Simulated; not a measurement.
# AgCl (Chlorargyrite, Fm-3m): a volume series of phonon spectra

Aim: how the vibrations of AgCl (Chlorargyrite) shift with volume, and the expansion that follows.

Experimental results on record:
- volume expansion coefficient 98.7 1e-6/K near room temperature (given in “Descriptors for thermal expansion in solids”, 2017, arXiv:1701.03966)
- heat capacity C_P per formula unit 53 J/mol/K near room temperature (given in “High-Throughput Prediction of Finite-Temperature Properties using the Quasi-Harmonic Approximation”, 2016, arXiv:1603.06924)

Program: an electronic-structure code. Level of theory: DFT PBE, scalar-relativistic, plane waves, PAW. Results are calculated unless marked as measured.

The database entry behind the starting cell differs from later determinations by our own check (an axis about 1.4 % short against later determinations), so it need not match the best structure at ambient conditions.

### 1. The structure

It takes space group Fm-3m (No. 225, cubic). Conventional cell: a = 5.470 Å, b = 5.470 Å, c = 5.470 Å, α = 90.00°, β = 90.00°, γ = 90.00°. Ag has 6 Cl at 2.73 Å nearest. Nearest to Cl lie 6 Ag at 2.73 Å. Farther neighbours and most contacts between anions are not listed.

### 2. A first coarse run

Before spending time, one coarse run tells the gap and the pressure of the starting cell.

Contents of input.yaml:

```yaml
crystal:
  lattice:
    - [0.0, 2.735, 2.735]
    - [2.735, 0.0, 2.735]
    - [2.735, 2.735, 0.0]
  atoms:
    - { symbol: Ag, position: [0.0, 0.0, 0.0] }
    - { symbol: Cl, position: [0.5, 0.5, 0.5] }
kpoints:
  mp_grid: { grid: [6, 6, 6] }
hamiltonian:
  xc: pbe
scf:
  occupations: { method: gaussian, width: 0.1 }
output:
  forces: true
  stress: true
  eigenvalues: true
```

On the command line:

```bash
> dft run input.yaml --threads 2 --pin off --max-ram 5120MiB --backend cpu --events-out ev --progress --plain --runs-dir out
```

Numbers of over 12 decimals in the logs are rounded to 6 here.

What it wrote:

```text
Engine: dft, aarch64-unknown-linux-gnu
Pseudopotentials: kind: paw
Pseudopotential: Ag, paw, valence charge 19, recommended cutoff 420 eV (normal), Ag.paw
Pseudopotential: Cl, paw, valence charge 7, recommended cutoff 420 eV (normal), Cl.paw
Functional definition: PBE
  parameter kappa = 0.804
  parameter beta = 0.066725
  exchange = pbe_x(kappa = kappa, mu = beta*pi^2/3)
  correlation = pbe_c(beta = beta)
Crystal: 2 atoms, lattice volume = 40.917 Å³
Basis set: ecut = 420 eV, 821 PW (Γ), exchange–correlation on 54×54×54 points (8 copies of the dense FFT grid, shifted against one another)
Bands: 17, of which v1, the nominal top of the filled ones, is band 13 counted from 1 (12 counted from 0)
Symmetry: 48 space group operations
Space group: Fm-3m (ITA 225), of the structure as read, at distance tolerance 3.4e-5 Å
k-points: 16 of 216
Non-local potential: Ag, projectors of the file, l = 0: 3, l = 1: 2, l = 2: 2, l = 3: 1
Non-local potential: Cl, projectors of the file, l = 0: 2, l = 1: 2, l = 2: 2
PAW form: soft (Blöchl's): semilocal exchange-correlation on the pseudo side does not see the compensation charge
PAW one-centre angular grid: Ag, 590 points (default); XC on 64 Gauss nodes
PAW one-centre angular grid: Cl, 110 points (default); XC on 64 Gauss nodes
Initial density: superposition of atomic densities (neutral atoms: chi_scale 0, normalization atom), corrected by the library's trained network
Initial wavefunctions: pseudopotential atomic-orbital guess
Functional: x = pbe(κ = 0.804, μ = 0.219515), c = pbe(β = 0.066725)
SCF iter   1: F=—  HF=-8670.860438 eV  |F-HF|=—  |Δ(HF+E_count)|=         —  Δρ=7.40e-4  dr2=1.42e-4  ethr=1.77e-3  ⟨swp⟩=5.3  Hψ=1279  notcnv=0
preconditioner: auto → none  [insulator: Δε(μ)=0.897 eV  Ē_g=11.125 eV  σ=0.100 eV  W_gap=1.00  n_scr=14 (ndim 8)  ℏωp=24.6 eV  f_vac=0.026  D(μ)=0.00/eV (n_scr^D=0)  ε∞_Penn≈5.9]
SCF iter   2: F=—  HF=-8670.861058 eV  |F-HF|=—  |Δ(HF+E_count)|=   6.19e-4  Δρ=2.80e-4  dr2=1.93e-5  ethr=5.47e-7  ⟨swp⟩=2.6  Hψ=640  notcnv=0
SCF iter   3: F=—  HF=-8670.861059 eV  |F-HF|=—  |Δ(HF+E_count)|=   1.01e-6  Δρ=1.53e-4  dr2=3.67e-6  ethr=7.44e-8  ⟨swp⟩=2.1  Hψ=402  notcnv=0
SCF iter   4: F=—  HF=-8670.861064 eV  |F-HF|=—  |Δ(HF+E_count)|=   5.46e-6  Δρ=5.89e-5  dr2=6.15e-7  ethr=1.41e-8  ⟨swp⟩=2.1  Hψ=387  notcnv=0
iter 5 did not close the SCF: its close was put off for the readings that it lacked (scf_convergence_deferred on its scf_iter line)
SCF iter   5: F=-8670.861065 eV  HF=-8670.861065 eV  |F-HF|=5.98e-8  |Δ(HF+E_count)|=   1.23e-6  Δρ=1.22e-5  dr2=2.90e-8  ethr=2.37e-9  ⟨swp⟩=2.0  Hψ=414  notcnv=0
SCF iter   6: F=-8670.861065 eV  HF=-8670.861065 eV  |F-HF|=1.02e-9  |Δ(HF+E_count)|=   7.11e-8  Δρ=4.08e-6  dr2=4.83e-9  ethr=1.11e-10  ⟨swp⟩=1.9  Hψ=907  notcnv=0
SCF 1 converged in 6 iterations: F = -8670.861065 eV  dr2 = 4.83e-9
  greatest PAW one-centre occupation: 1.000 electrons in one spin orbital (limit 2), on the Ag atom at site 0 (counted from 0), in its partial waves of l = 0
SCF converged after 6 iterations
Free energy (F): -8670.861065 eV
Harris-Foulkes:  -8670.861065 eV  (|F-HF|=1.02e-9)
Internal energy: -8670.861065 eV  (E = F + TS)
E sigma→0 (E₀):  -8670.861065 eV
Fermi energy:    9.287896 eV
--- Per-component energies (eV) ---
  E_band       = -344.100549
  E_kinetic    = 690.210408
  E_local      = -3146.831573  (includes V_loc(G=0)·N_el)
  E_nonlocal   = 112.581697
  E_hartree    = 1384.263730
  E_xc         = -290.510594
  E_vxc        = -354.914246  (∫ρ·V_xc dr)
  E_paw        = -4564.782704  (= ΣΔE_a)
  E_vpaw       = -413.670118  (= ΣTr[D̂ρ^β])
  E_aug_tail   = 0.000415  (compensation charges beyond the density's cutoff)
  E_ewald      = -2855.792444
  E_smearing   = -0.000000  (= −TS)
  E_closure    = 0.000000  (closes the sum)
  Σ components = -8670.861065   (vs F -8670.861065, Δ=0.00e0)
--- Forces (eV/Å), atoms counted from 1 ---
  atom   1  Ag    -0.00000000     0.00000000    -0.00000000
  atom   2  Cl     0.00000000    -0.00000000    -0.00000000
  max |Σ_I F_I| component: 1.71e-30 eV/Å
--- Stress (GPa, compression-positive) ---
        3.940714      -0.000000      -0.000000
        0.000000       3.940714       0.000000
        0.000000       0.000000       3.940714
  P = ⅓ Tr σ = 3.9407 GPa (39.407 kbar)
--- Band table (eV; the first three rows and the last of 16) ---
  k-point 0: bands = [... 9 lower, 6.2499, 6.3316, 6.3316, 6.3316, 9.7291, 19.4916, 19.4916, 19.4916]
  k-point 1: bands = [... 9 lower, 6.3069, 6.5695, 7.4250, 7.4250, 10.9033, 17.6228, 18.8502, 18.8502]
  k-point 2: bands = [... 9 lower, 6.5081, 6.8063, 8.4064, 8.4064, 12.5290, 15.8908, 17.0986, 17.0986]
  k-point 15: bands = [... 9 lower, 6.7448, 6.7496, 6.7663, 7.4146, 12.3931, 16.5614, 17.0387, 17.8124]
```

It took 0.53 s on 2 threads of Arm Neoverse V1, shared host; peak memory 0.27 GiB; 0.93 s of CPU time.

In the SCF lines HF is the Harris–Foulkes energy and dr2 the Hartree energy of the density residual, in eV; the loop may stop once dr2 is under the threshold and the program's other checks hold. Hψ counts applications of the Hamiltonian.

Numbers from this step:

| Property | Result |
| --- | --- |
| pressure | 3.941 GPa |
| gap on the k-mesh | 0.9049 eV |
| volume per atom | 20.46 Å³ |

The start is under 3.9 GPa at this level and looks like an insulator or semiconductor on this mesh.

### 3. Relaxation

The vibrations must be taken about the equilibrium of this functional, not about the starting cell, so the structure is relaxed.

input.yaml, the sections that differ from step 2:

```yaml
kpoints:
  mp_grid: { grid: [8, 8, 8] }
scf:
  occupations: { method: gaussian, width: 0.02 }
relax:
  adjacent_minimum: "off"
  f_tol: 0.005
  max_steps: 80
  cell: { stress_tol: 0.05 }
# crystal, hamiltonian, output: as in step 2
```

What it wrote:

```text
[...]
Crystal: 2 atoms, lattice volume = 40.917 Å³
Basis set: ecut = 420 eV, 821 PW (Γ), exchange–correlation on 54×54×54 points (8 copies of the dense FFT grid, shifted against one another)
Bands: 17, of which v1, the nominal top of the filled ones, is band 13 counted from 1 (12 counted from 0)
Symmetry: 48 space group operations
[...]
k-points: 29 of 512
[...]
SCF iter   1: F=—  HF=-8670.860977 eV  |F-HF|=—  |Δ(HF+E_count)|=         —  Δρ=7.44e-4  dr2=1.46e-4  ethr=1.77e-3  ⟨swp⟩=5.6  Hψ=2420  notcnv=0
[...]
SCF iter   6: F=-8670.861663 eV  HF=-8670.861663 eV  |F-HF|=1.88e-9  |Δ(HF+E_count)|=   7.60e-8  Δρ=4.62e-6  dr2=6.31e-9  ethr=1.19e-10  ⟨swp⟩=2.0  Hψ=1629  notcnv=0
SCF 1 converged in 6 iterations: F = -8670.861663 eV  dr2 = 6.31e-9
[...]
relax step   1: F+E_penalty+E_count = -8670.86166334 eV  Δ(F+E_penalty+E_count) = +0.000e0 eV  max|allowed force component| = 1.394e-29 eV/Å  Δτ_max = 0.0000 Å  P = +3.930 GPa  Ω = 40.917 Å³  (6 SCF iters, dr2 threshold 1.00e-7 eV, accepted)
Crystal: 2 atoms, lattice volume = 44.156 Å³
Basis set: ecut = 420 eV, 869 PW (Γ), exchange–correlation on 54×54×54 points (8 copies of the dense FFT grid, shifted against one another)
[...]
iter 1 solved again at ethr=1.53e-5 eV; its pass at ethr=3.10e-3 eV (dr2=3.99e-3 eV) is discarded
[...]
SCF iter   5: F=-8670.897957 eV  HF=-8670.897956 eV  |F-HF|=2.56e-7  |Δ(HF+E_count)|=   5.09e-8  Δρ=2.60e-5  dr2=1.80e-7  ethr=7.69e-10  ⟨swp⟩=3.3  Hψ=2114  notcnv=0
SCF 2 converged in 5 iterations: F = -8670.897957 eV  dr2 = 1.80e-7
relax step   2: F+E_penalty+E_count = -8670.89795665 eV  Δ(F+E_penalty+E_count) = -3.629e-2 eV  max|allowed force component| = 1.867e-29 eV/Å  Δτ_max = 0.0000 Å  P = +0.035 GPa  Ω = 44.156 Å³  energy of the carried Pulay correction = -7.678e-4 eV  (5 SCF iters, dr2 threshold 2.00e-7 eV, accepted)
[...]
SCF iter   6: F=-8670.898569 eV  HF=-8670.898569 eV  |F-HF|=3.09e-11  |Δ(HF+E_count)|=   3.74e-9  Δρ=1.31e-7  dr2=6.39e-12  ethr=1.00e-12  ⟨swp⟩=3.9  Hψ=2323  notcnv=0
SCF 3 converged in 6 iterations: F = -8670.898569 eV  dr2 = 6.39e-12
relax step   3: F+E_penalty+E_count = -8670.89856947 eV  Δ(F+E_penalty+E_count) = -6.128e-4 eV  max|allowed force component| = 1.262e-29 eV/Å  Δτ_max = 0.0000 Å  P = +0.020 GPa  Ω = 44.156 Å³  stress off target by 1.96e-2 GPa  SCF on the basis re-selected at this cell (its energy is not comparable with the rows above)  (6 SCF iters)
basis re-selected at this cell: Δ(F+E_penalty+E_count) = -6.128e-4 eV, ΔP = -0.015 GPa vs the last step (what re-selecting the basis moved, of the pressure what is left beyond the Pulay correction that the steps carried, after the strain that the cell walked since its last selection, with what the two solves' SCF thresholds leave and, on support functions, any second-order correction that the steps lacked; it is no m [...]
SCF converged after 6 iterations
Free energy (F): -8670.898569 eV
[...]
Internal energy: -8670.898569 eV  (E = F + TS)
E sigma→0 (E₀):  -8670.898569 eV
Fermi energy:    7.988505 eV
[...]
--- Stress (GPa, compression-positive) ---
        0.019642       0.000000       0.000000
        0.000000       0.019642       0.000000
        0.000000      -0.000000       0.019642
  P = ⅓ Tr σ = 0.0196 GPa (0.196 kbar)
--- Band table (eV; the first three rows and the last of 29) ---
  k-point 0: bands = [... 9 lower, 5.2581, 5.3502, 5.3502, 5.3502, 8.4494, 18.2461, 18.2461, 18.2461]
  k-point 1: bands = [... 9 lower, 5.2692, 5.4907, 6.0612, 6.0612, 9.1403, 16.9607, 17.9282, 17.9282]
  k-point 2: bands = [... 9 lower, 5.3843, 5.6291, 6.7778, 6.7778, 10.4319, 15.3170, 16.6591, 16.6591]
  k-point 28: bands = [... 9 lower, 5.6417, 5.6528, 5.6645, 6.4252, 11.6744, 15.3858, 15.3858, 15.4933]
--- Relaxed structure (2 steps of the walk, 2 accepted, 1 SCFs on fresh bases) ---
  F+E_penalty+E_count = -8670.89856947 eV   max|allowed force component| = 1.262e-29 eV/Å   (the final SCF, on the basis selected at the relaxed cell)
  cell:  # Å, volume = 44.1558 Å³
    - [0, 2.805342, 2.805342]
    - [2.805342, 0, 2.805342]
    - [2.805342, 2.805342, 0]
  atoms:
    - { symbol: Ag, position: [0, 0, 0] }
    - { symbol: Cl, position: [0.500000, 0.500000, 0.500000] }
```

Wall time 2.3 s (2 threads); peak memory 0.31 GiB.

Step by step:

| step | energy less that of the first step (eV) | largest force component (eV/Å) | pressure (GPa) | volume (Å³) |
| --- | --- | --- | --- | --- |
| 1 | 0.0000 | 0.0000 | 3.93 | 40.92 |
| 2 | -0.0363 | 0.0000 | 0.03 | 44.16 |
| 3* | -0.0369 | 0.0000 | 0.02 | 44.16 |

Relaxation steps marked * repeat the geometry before them on a plane-wave basis chosen anew for their cell, so energy and pressure can jump there.

The run keeps the 48 symmetry operations that it works with, so distortions that break them were not tested.

| conventional cell, symmetrised | before | after | change |
| --- | --- | --- | --- |
| a (Å) | 5.470 | 5.611 | +2.6 % |
| b (Å) | 5.470 | 5.611 | +2.6 % |
| c (Å) | 5.470 | 5.611 | +2.6 % |
| volume (Å³/atom) | 20.46 | 22.08 | +7.9 % |

The relaxed structure:

```cif
data_structure
_symmetry_space_group_name_H-M 'P 1'
_symmetry_Int_Tables_number 1
_cell_length_a 3.9674
_cell_length_b 3.9674
_cell_length_c 3.9674
_cell_angle_alpha 60.000
_cell_angle_beta 60.000
_cell_angle_gamma 60.000
_cell_volume 44.16
loop_
_atom_site_label
_atom_site_type_symbol
_atom_site_fract_x
_atom_site_fract_y
_atom_site_fract_z
_atom_site_occupancy
Ag1 Ag 0.00000 0.00000 0.00000 1
Cl2 Cl 0.50000 0.50000 0.50000 1
```

Numbers from this step:

```yaml
pressure: 0.01964 GPa
gap_on_the_k_mesh: 0.9227 eV
volume_per_atom: 22.08 Å³
```

The relaxation ends with a pressure of 0.02 GPa.

### 4. Relaxing to small residual forces and stress

The thresholds are tightened for a last relaxation ahead of the phonons, and where mesh or smearing change with them the cell follows.

input.yaml, the sections that differ from step 3:

```yaml
crystal:
  lattice:
    - [0.0, 2.8053419547, 2.8053419547]
    - [2.8053419547, 0.0, 2.8053419547]
    - [2.8053419547, 2.8053419547, 0.0]
  atoms:
    - { symbol: Ag, position: [0.0, 0.0, 0.0] }
    - { symbol: Cl, position: [0.5, 0.5, 0.5] }
scf:
  occupations: { method: fixed }
relax:
  adjacent_minimum: "off"
  f_tol: 0.001
  max_steps: 60
  cell: { stress_tol: 0.01 }
# kpoints, hamiltonian, output: as in step 3
```

What it wrote:

```text
[...]
Crystal: 2 atoms, lattice volume = 44.156 Å³
Basis set: ecut = 420 eV, 869 PW (Γ), exchange–correlation on 54×54×54 points (8 copies of the dense FFT grid, shifted against one another)
Bands: 17, of which v1, the nominal top of the filled ones, is band 13 counted from 1 (12 counted from 0)
Symmetry: 48 space group operations
[...]
k-points: 29 of 512
[...]
k-point 28: bands = [... 9 lower, 5.6348, 5.6457, 5.6575, 6.4179, 11.6654, 15.3774, 15.3774, 15.4847]
--- Relaxed structure (2 steps of the walk, 2 accepted, 1 SCFs on fresh bases) ---
[...]
cell:  # Å, volume = 44.1783 Å³
    - [0, 2.805818, 2.805818]
    - [2.805818, 0, 2.805818]
    - [2.805818, 2.805818, 0]
  atoms:
    - { symbol: Ag, position: [0, 0, 0] }
    - { symbol: Cl, position: [0.500000, 0.500000, 0.500000] }
[key lines of the parts left out:]
SCF converged after 5 iterations
Free energy (F): -8670.898581 eV
Fermi energy:    7.518391 eV
P = ⅓ Tr σ = -0.0019 GPa (-0.019 kbar)
```

Run time: 2.2 s. Hardware: 2 threads; peak memory 0.3 GiB; 4.1 s of CPU time.

Little changed from the start: no atom moved by 0.005 Å and no cell edge by 0.1 %.

This step gave:

| Item | Value |
| --- | --- |
| pressure | -0.001859 GPa |
| gap on the k-mesh | 0.9229 eV |
| volume per atom | 22.09 Å³ |

The residual pressure is -0.0019 GPa, small enough for phonons.

(Part 1 of 4 ends here.)

[Logs are printed without paths, hosts, clocks, repeated set-up lines and the standing remarks that a program may print on its own settings, such as how far it seeks lower states.]

[Hosts, paths, dates, database ids (printed as entryN), source tags and the programs' standing remarks are cut or masked in the printed files.]

[A step with changed settings may run another functional than the one named; its input shows which.]


